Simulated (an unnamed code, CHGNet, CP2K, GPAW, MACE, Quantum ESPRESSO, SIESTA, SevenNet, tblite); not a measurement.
# Quantum ESPRESSO on H16C6Br2N2O (Pca2_1) (108 atoms): settings compared

How far do other settings of Quantum ESPRESSO move the forces in H16C6Br2N2O (Pca2_1) (108 atoms)? One run of the same program serves as the yardstick.

Method: the method is named at each step, in Quantum ESPRESSO 7.5.

## (1) The starting structure

The cell holds 108 atoms: 64 H, 24 C, 8 Br, 8 N and 4 O. Cell: a = 12.383 Å, b = 8.319 Å, c = 9.881 Å, α = 90.0°, β = 90.0°, γ = 90.0°. It derives from H16C6Br2N2O (Pca2_1), repeated 1×1×1. H16C6Br2N2O, space group Pca2_1, structure from the Crystallography Open Database, 1 x 1 x 1 conventional cells; every coordinate displaced by a Gaussian of 0.02 Å; bonds to H set to neutron lengths (C-H 1.089, N-H 1.015, O-H 0.983, B-H 1.19 Å) where the listed ones are shorter. Then every atom was moved at random, 0.03 Å r.m.s. a Cartesian component (hydrogen 0.6 of that).

The yardstick, on the same geometry:

```
method                                           : Kohn-Sham DFT, PBE, SSSP efficiency 1.3.0 pseudopotentials, plane waves (Quantum ESPRESSO 7.5); sssp-pbe-1.3.0-efficiency, cutoffs 60/480 Ry, Γ point
r.m.s. force component                           : 1.288 eV/Å
longest force                                    : 6.804 eV/Å
pressure                                         : 3.086 GPa
gap (highest filled to lowest empty level) : 4.744 eV
time                                             : 2.1 min on 2 MPI ranks of Arm Neoverse V1, shared host
CPU time                                         : 4.3 min
```

## (2) PBE+D3(BJ), sssp-1.3.0-efficiency, 60/480 Ry

Method: Kohn-Sham DFT, PBE+D3(BJ), SSSP efficiency 1.3.0 pseudopotentials, plane waves.

pw.in reads:

```
&control
  calculation = 'scf'
  pseudo_dir = './pseudo'
  outdir = './tmp'
  disk_io = 'none'
  tprnfor = .true.
  tstress = .true.
/
&system
  ibrav = 0
  nat = 108
  ntyp = 5
  ecutwfc = 60
  ecutrho = 480
  nosym = .true.
  occupations = 'smearing'
  smearing = 'fd'
  degauss = 0.003675
  vdw_corr = 'dft-d3'
  dftd3_version = 4
  dftd3_threebody = .false.
/
&electrons
  conv_thr = 5.4e-07
  electron_maxstep = 100
  mixing_beta = 0.4
  mixing_mode = 'plain'
  diagonalization = 'david'
/
ATOMIC_SPECIES
H 1.008 H.upf
C 12.011 C.upf
Br 79.904 Br.upf
N 14.007 N.upf
O 15.999 O.upf
CELL_PARAMETERS angstrom
12.38280 0.00000 0.00000
0.00000 8.31850 0.00000
0.00000 0.00000 9.88060
ATOMIC_POSITIONS crystal
H 0.22144 0.73899 0.18703
H 0.78389 0.26462 0.68975
H 0.72101 0.27013 0.18947
H 0.28038 0.74043 0.69151
H 0.09438 0.68148 0.11614
H 0.90695 0.31090 0.61186
H 0.59719 0.32264 0.11389
H 0.39824 0.68031 0.61695
H 0.14217 0.47754 0.26698
H 0.85918 0.52314 0.77226
H 0.64130 0.52078 0.27058
H 0.35785 0.47601 0.77884
H 0.16843 0.61902 0.40021
H 0.83327 0.38376 0.90126
H 0.66903 0.38865 0.40215
H 0.32837 0.61781 0.90409
H 0.95374 0.63572 0.28635
H 0.04033 0.36311 0.79073
H 0.45749 0.35939 0.28947
H 0.54561 0.63747 0.79206
H 0.97787 0.46986 0.36870
H 0.02021 0.53667 0.86699
H 0.47907 0.53366 0.36664
H 0.51747 0.46590 0.86392
H 0.03775 0.64230 0.56548
H 0.96154 0.36132 0.06412
H 0.53817 0.35862 0.56671
H 0.46057 0.63953 0.06537
H 0.90386 0.60243 0.53029
H 0.10069 0.39497 0.03144
H 0.39823 0.39763 0.53178
H 0.59740 0.60214 0.03002
H 0.93524 0.87376 0.38346
H 0.06674 0.12385 0.88759
H 0.43264 0.12539 0.38536
H 0.56682 0.86870 0.88118
H 0.87927 0.86672 0.54852
H 0.12219 0.12861 0.04413
H 0.37988 0.13332 0.54291
H 0.62296 0.86842 0.04612
H 0.01853 0.06751 0.52324
H 0.98208 0.93207 0.01831
H 0.52103 0.92634 0.51443
H 0.48434 0.06371 0.01980
H 0.04711 0.93392 0.63770
H 0.95088 0.06458 0.13897
H 0.54723 0.06922 0.64138
H 0.45367 0.94194 0.13930
H 0.17651 0.80650 0.49282
H 0.82015 0.19870 0.99140
H 0.67831 0.19816 0.48930
H 0.32066 0.80255 0.98983
H 0.20625 0.00586 0.53136
H 0.79224 0.99969 0.03420
H 0.70883 0.98943 0.53421
H 0.29339 0.00490 0.03476
[... 48 atom lines left out ...]
O 0.08906 0.88476 0.24403
O 0.90446 0.11957 0.74550
O 0.58944 0.13178 0.24378
O 0.40498 0.87620 0.73810
K_POINTS gamma
```

Command:

```sh
$ OMP_NUM_THREADS=1 mpirun -np 2 pw.x -in pw.in > output.txt
```

The log of the run:

```text
Program PWSCF
     gamma-point specific algorithms are used
     Parallelization info
     sticks:   dense  smooth     PW     G-vecs:    dense   smooth      PW
     Min        7025    3512    875               609775   215663   26928
     Max        7026    3515    876               609778   215664   26929
     Sum       14051    7027   1751              1219553   431327   53857
     bravais-lattice index     =            0
     lattice parameter (alat)  =      23.4001  a.u.
     unit-cell volume          =    6868.2137 (a.u.)^3
     number of atoms/cell      =          108
     number of atomic types    =            5
     number of electrons       =       280.00
     number of Kohn-Sham states=          168
     kinetic-energy cutoff     =      60.0000  Ry
     charge density cutoff     =     480.0000  Ry
     scf convergence threshold =      5.4E-07
     mixing beta               =       0.4000
     number of iterations used =            8  plain     mixing
     Exchange-correlation= SLA  PW   PBX  PBC
                           (   1   4   3   4   0   0   0)
     crystal axes: (cart. coord. in units of alat)
               a(1) = (   1.000000   0.000000   0.000000 )
               a(2) = (   0.000000   0.671779   0.000000 )
               a(3) = (   0.000000   0.000000   0.797929 )
     reciprocal axes: (cart. coord. in units 2 pi/alat)
               b(1) = (  1.000000  0.000000  0.000000 )
               b(2) = (  0.000000  1.488586  0.000000 )
               b(3) = (  0.000000  0.000000  1.253244 )
     PseudoPot. # 1 for H :
     Pseudo is Ultrasoft, Zval =  1.0
     PseudoPot. # 2 for C :
     Pseudo is Projector augmented-wave + core cor, Zval =  4.0
     PseudoPot. # 3 for Br:
     Pseudo is Ultrasoft + core correction, Zval =  7.0
     PseudoPot. # 4 for N :
     Pseudo is Ultrasoft + core correction, Zval =  5.0
     PseudoPot. # 5 for O :
     Pseudo is Projector augmented-wave + core cor, Zval =  6.0
     atomic species   valence    mass     pseudopotential
     H                 1.00     1.00800     H ( 1.00)
     C                 4.00    12.01100     C ( 1.00)
     Br                7.00    79.90400     Br( 1.00)
     N                 5.00    14.00700     N ( 1.00)
     O                 6.00    15.99900     O ( 1.00)
     No symmetry found
   Cartesian axes
     --------------------------------------------
     DFT-D3 Dispersion Correction (no 3-body):
     --------------------------------------------
       Reference C6 values for interpolation:
         atom   Coordination number   C6
         H          0.912             6.05
         H          0.000            15.18
         C          0.000            98.23
         C          0.987            86.49
         C          1.998            58.72
         C          2.999            51.56
[...]
O          1.989            20.74
         Br         0.000           334.26
         Br         0.997           338.48
       Values used:
         atom   Coordination number  R0_AB[au]  C6      C8
         H          1.008            2.062      6.17     74.64
         H          1.010            2.062      6.17     74.61
         H          1.014            2.062      6.17     74.57
         H          1.017            2.062      6.17     74.54
         H          1.014            2.062      6.17     74.57
         H          1.017            2.062      6.17     74.54
[...]
O          2.061            2.345     20.79    419.53
         O          2.047            2.345     20.79    419.65
         O          2.035            2.345     20.80    419.76
         Molecular C6 ( Ry / a.u.^6 ) =    261777.98
     number of k points=     1  Fermi-Dirac smearing, width (Ry)=  0.0037
                       cart. coord. in units 2pi/alat
        k(    1) = (   0.0000000   0.0000000   0.0000000), wk =   2.0000000
     Dense  grid:   609777 G-vectors     FFT dimensions: ( 180, 120, 135)
     Smooth grid:   215664 G-vectors     FFT dimensions: ( 120,  80,  96)
     Check: negative core charge=   -0.000001
     Initial potential from superposition of free atoms
     starting charge     279.9982, renormalised to     280.0000
     Starting wfcs are  240 randomized atomic wfcs
     Self-consistent Calculation
     iteration #  1     ecut=    60.00 Ry     beta= 0.40
     total energy              =   -1221.78746509 Ry
     estimated scf accuracy    <       7.16546027 Ry
     iteration #  2     ecut=    60.00 Ry     beta= 0.40
     total energy              =   -1221.97116714 Ry
     estimated scf accuracy    <       1.19884582 Ry
     iteration #  3     ecut=    60.00 Ry     beta= 0.40
     total energy              =   -1222.07311181 Ry
     estimated scf accuracy    <       0.16404010 Ry
     iteration #  4     ecut=    60.00 Ry     beta= 0.40
     total energy              =   -1222.08544253 Ry
     estimated scf accuracy    <       0.01257393 Ry
     iteration #  5     ecut=    60.00 Ry     beta= 0.40
     total energy              =   -1222.08669962 Ry
     estimated scf accuracy    <       0.00120803 Ry
     iteration #  6     ecut=    60.00 Ry     beta= 0.40
     total energy              =   -1222.08693040 Ry
     estimated scf accuracy    <       0.00017642 Ry
     iteration #  7     ecut=    60.00 Ry     beta= 0.40
     total energy              =   -1222.08696749 Ry
     estimated scf accuracy    <       0.00002398 Ry
     iteration #  8     ecut=    60.00 Ry     beta= 0.40
     total energy              =   -1222.08697194 Ry
     estimated scf accuracy    <       0.00000186 Ry
     iteration #  9     ecut=    60.00 Ry     beta= 0.40
     total energy              =   -1222.08697250 Ry
     estimated scf accuracy    <       0.00000062 Ry
     iteration # 10     ecut=    60.00 Ry     beta= 0.40
     End of self-consistent calculation
          k = 0.0000 0.0000 0.0000 ( 26929 PWs)   bands (ev):
   -20.2651 -20.2608 -20.0439 -19.6886 -18.9494 -18.9131 -18.8454 -18.3984
   -18.3813 -18.2728 -18.2210 -17.9872 -13.5220 -13.4057 -13.3774 -13.2818
   -13.0711 -13.0134 -12.9259 -12.8872 -11.9309 -11.8511 -11.8062 -11.6750
   -11.6211 -11.5681 -11.4393 -11.3895 -10.9753 -10.9027 -10.8513 -10.7546
   -10.6678 -10.5094 -10.4236 -10.3273  -9.4596  -9.3844  -9.3013  -9.2822
    -8.8829  -8.8384  -8.7796  -8.6298  -8.1163  -8.0849  -7.8873  -7.8524
[...]
6.7316   6.8143   6.8462   6.9043   6.9721   7.0182   7.1433   7.2330
     7.2949   7.3198   7.3502   7.4220   7.4618   7.5838   7.7015   7.8025
     7.8269   7.8926   7.9702   8.0247   8.0750   8.0835   8.1695   8.2177
     the Fermi energy is     3.1897 ev
!    total energy              =   -1222.08697269 Ry
     estimated scf accuracy    <       0.00000006 Ry
     smearing contrib. (-TS)   =       0.00000000 Ry
     internal energy E=F+TS    =   -1222.08697269 Ry
     The total energy is F=E-TS. E is the sum of the following terms:
     one-electron contribution =    -632.86494759 Ry
     hartree contribution      =     415.92707579 Ry
     xc contribution           =    -440.50726676 Ry
     ewald contribution        =    -378.11050660 Ry
     DFT-D3 Dispersion         =      -0.57146352 Ry
     one-center paw contrib.   =    -185.95986401 Ry
     convergence has been achieved in  10 iterations
     Forces acting on atoms (cartesian axes, Ry/au):
     atom    1 type  1   force =    -0.00813853   -0.00419371   -0.00229270
     atom    2 type  1   force =    -0.01508267    0.01984999   -0.01519888
     atom    3 type  1   force =     0.05204000   -0.01080121   -0.00533431
     atom    4 type  1   force =    -0.07808647   -0.01515342   -0.01326543
     atom    5 type  1   force =    -0.03143397    0.01014102   -0.05603224
     atom    6 type  1   force =     0.05639035    0.00657677   -0.08702995
[...]
atom  106 type  5   force =     0.13522968    0.05659101   -0.09879766
     atom  107 type  5   force =     0.00736416   -0.09610291    0.02021405
     atom  108 type  5   force =     0.07274262   -0.00490658   -0.00027771
     Total force =     0.901805     Total SCF correction =     0.000528
     Computing stress (Cartesian axis) and pressure
          total   stress  (Ry/bohr**3)                   (kbar)     P=       17.96
   0.00010651   0.00005433  -0.00000940           15.67        7.99       -1.38
   0.00005433   0.00012738  -0.00000457            7.99       18.74       -0.67
  -0.00000940  -0.00000457   0.00013246           -1.38       -0.67       19.49
     Message from routine punch:
     Nothing written, as per user request (disk_io='none')
```

Run time: 2.2 min. Hardware: 2 MPI ranks of Arm Neoverse V1, shared host; peak memory 2.6 GiB.

Banners, paths, timers and routine set-up lines are dropped from the logs unmarked, and long logs keep their key lines alone; longer cuts are marked.

Numbers from this run, and their distance from the reference:

| Property | Result |
| --- | --- |
| r.m.s. force component | 1.288 eV/Å |
| r.m.s. difference of force components | 4.323 meV/Å |
| longest difference of force vectors | 20.65 meV/Å |
| force difference over r.m.s. force | 0.3356 % |
| slope of forces against the reference's | 1 |
| correlation of force components | 1 |
| gap (highest filled to lowest empty level) | 4.744 eV |
| gap difference | 0 eV |
| pressure | 1.797 GPa |
| pressure difference | -1.289 GPa |

Length of the force difference by element (eV/Å):

| element | atoms | mean | most |
| --- | --- | --- | --- |
| Br | 8 | 0.015 | 0.021 |
| C | 24 | 0.0084 | 0.011 |
| H | 64 | 0.0048 | 0.0092 |
| N | 8 | 0.0051 | 0.0083 |
| O | 4 | 0.0099 | 0.010 |

Levels nearest the highest filled one (eV from it): -0.45, -0.37, -0.31, -0.28, -0.24, -0.21, -0.21, -0.17, -0.13, -0.09, -0.08, 0.00, 4.74, 5.20, 5.27, 5.36, 5.50, 5.58, 5.62, 5.67, 5.74, 5.79, 5.91, 6.00.

A closer look about N100, which bears the longest force: 9 atoms, nearest first, numbered in the order of the input, with positions taken from that point.

```
atom      x      y      z  distance (Å)  bonds     Fx     Fy  Fz (eV/Å)
N100   0.00   0.00   0.00          0.00      4  -2.72   6.19      -0.82
 H24   0.24  -0.92   0.00          0.95      1   1.37  -4.41       0.23
 H20   0.59   0.51  -0.71          1.06      1   0.22  -0.59      -0.50
 C76   0.34   0.69   1.27          1.48      4  -1.10  -0.01       1.43
 C72  -1.50   0.11  -0.47          1.57      4   1.72   2.35       0.35
 H32   1.23   0.22   1.64          2.06      1   0.69  -0.34       0.31
 H12  -1.74  -0.83  -0.85          2.11      1  -0.69  -1.90      -0.71
 H28  -0.47   0.53   1.99          2.11      1  -0.14  -0.68       0.25
 H16  -2.10   0.35   0.39          2.17      1  -0.12  -0.36       0.31
```

Forces lie 0.34 % from the reference's, at 1.0 times its CPU time.

## (3) What came out

| Item | Value |
| --- | --- |
| force difference from the reference | QE PBE+D3(BJ), sssp-1.3.0-efficiency, 60/480 Ry, 0.34 % |
| its CPU time | 4.3 min |

In words: In the reference's own program, potentials and cutoffs, a change of model alone moves forces by 0.34 % (QE PBE+D3(BJ), sssp-1.3.0-efficiency, 60/480 Ry). The reference's pressure holds the uncorrected Pulay stress of its 60 Ry basis, so small pressure differences, and their order, may be the reference's own error. The reference's PBE has no dispersion term, which matters for the binding between molecules or layers. The published positions, changed by the recipe (random displacements or longer bonds to H), lie far from the minimum at this level of theory. The reference's pressure of 3.1 GPa belongs to a cell and atoms that aren't relaxed at this level. The electronic-structure runs sample only Γ, in a cell whose shortest periodic width is 8 Å.

[Also dropped from logs without a mark: logging warnings of Python, and SIESTA's first energy breakdown and zero terms.]

[Logs are printed without paths, hosts, clocks, repeated set-up lines and the standing remarks that a program may print on its own settings, such as how far it seeks lower states.]

[Hosts, paths, dates, database ids (printed as entryN), source tags and the programs' standing remarks are cut or masked in the printed files.]
